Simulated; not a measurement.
CdBr2 sheet (P-4m2):

```
CELL_PARAMETERS angstrom
4.20707 0.00000 0.00000
0.00000 4.20707 0.00000
0.00000 0.00000 18.22000
ATOMIC_POSITIONS crystal
Cd 0.00000 0.00000 0.50000
Br 0.50000 0.00000 0.41174
Br 0.00000 0.50000 0.58826
```

Q: How large are the leading components of χ(2) far below the gap, by density functional theory with PBE, without spin-orbit coupling?

A: By program:

```
component  unnamed, PBE, with local fields (nm·pm/V)
      xxz                                       2.0
      yyz                                       2.0
```

Sizes are given without sign. The space group P-4m2 has no centre of inversion. A semilocal gap that is too small makes χ(2) too large.

Cells made by substitution are models, which may or may not match a known phase.

Measured cost of the runs behind these results (PBE, CdBr2, 3 atoms, k-mesh 6×6×1, cutoff 420 eV), all on 4 threads of Intel Xeon Platinum 8259CL at 2.50GHz (Skylake/Cascade Lake), shared host:

| run | wall time |
| --- | --- |
| cell relaxation | 18 s |
| SCF and bands | 5.5 s |
| dielectric response | 5.3 min |

[Logs are printed without paths, hosts, clocks, repeated set-up lines and the standing remarks that a program may print on its own settings, such as how far it seeks lower states.]
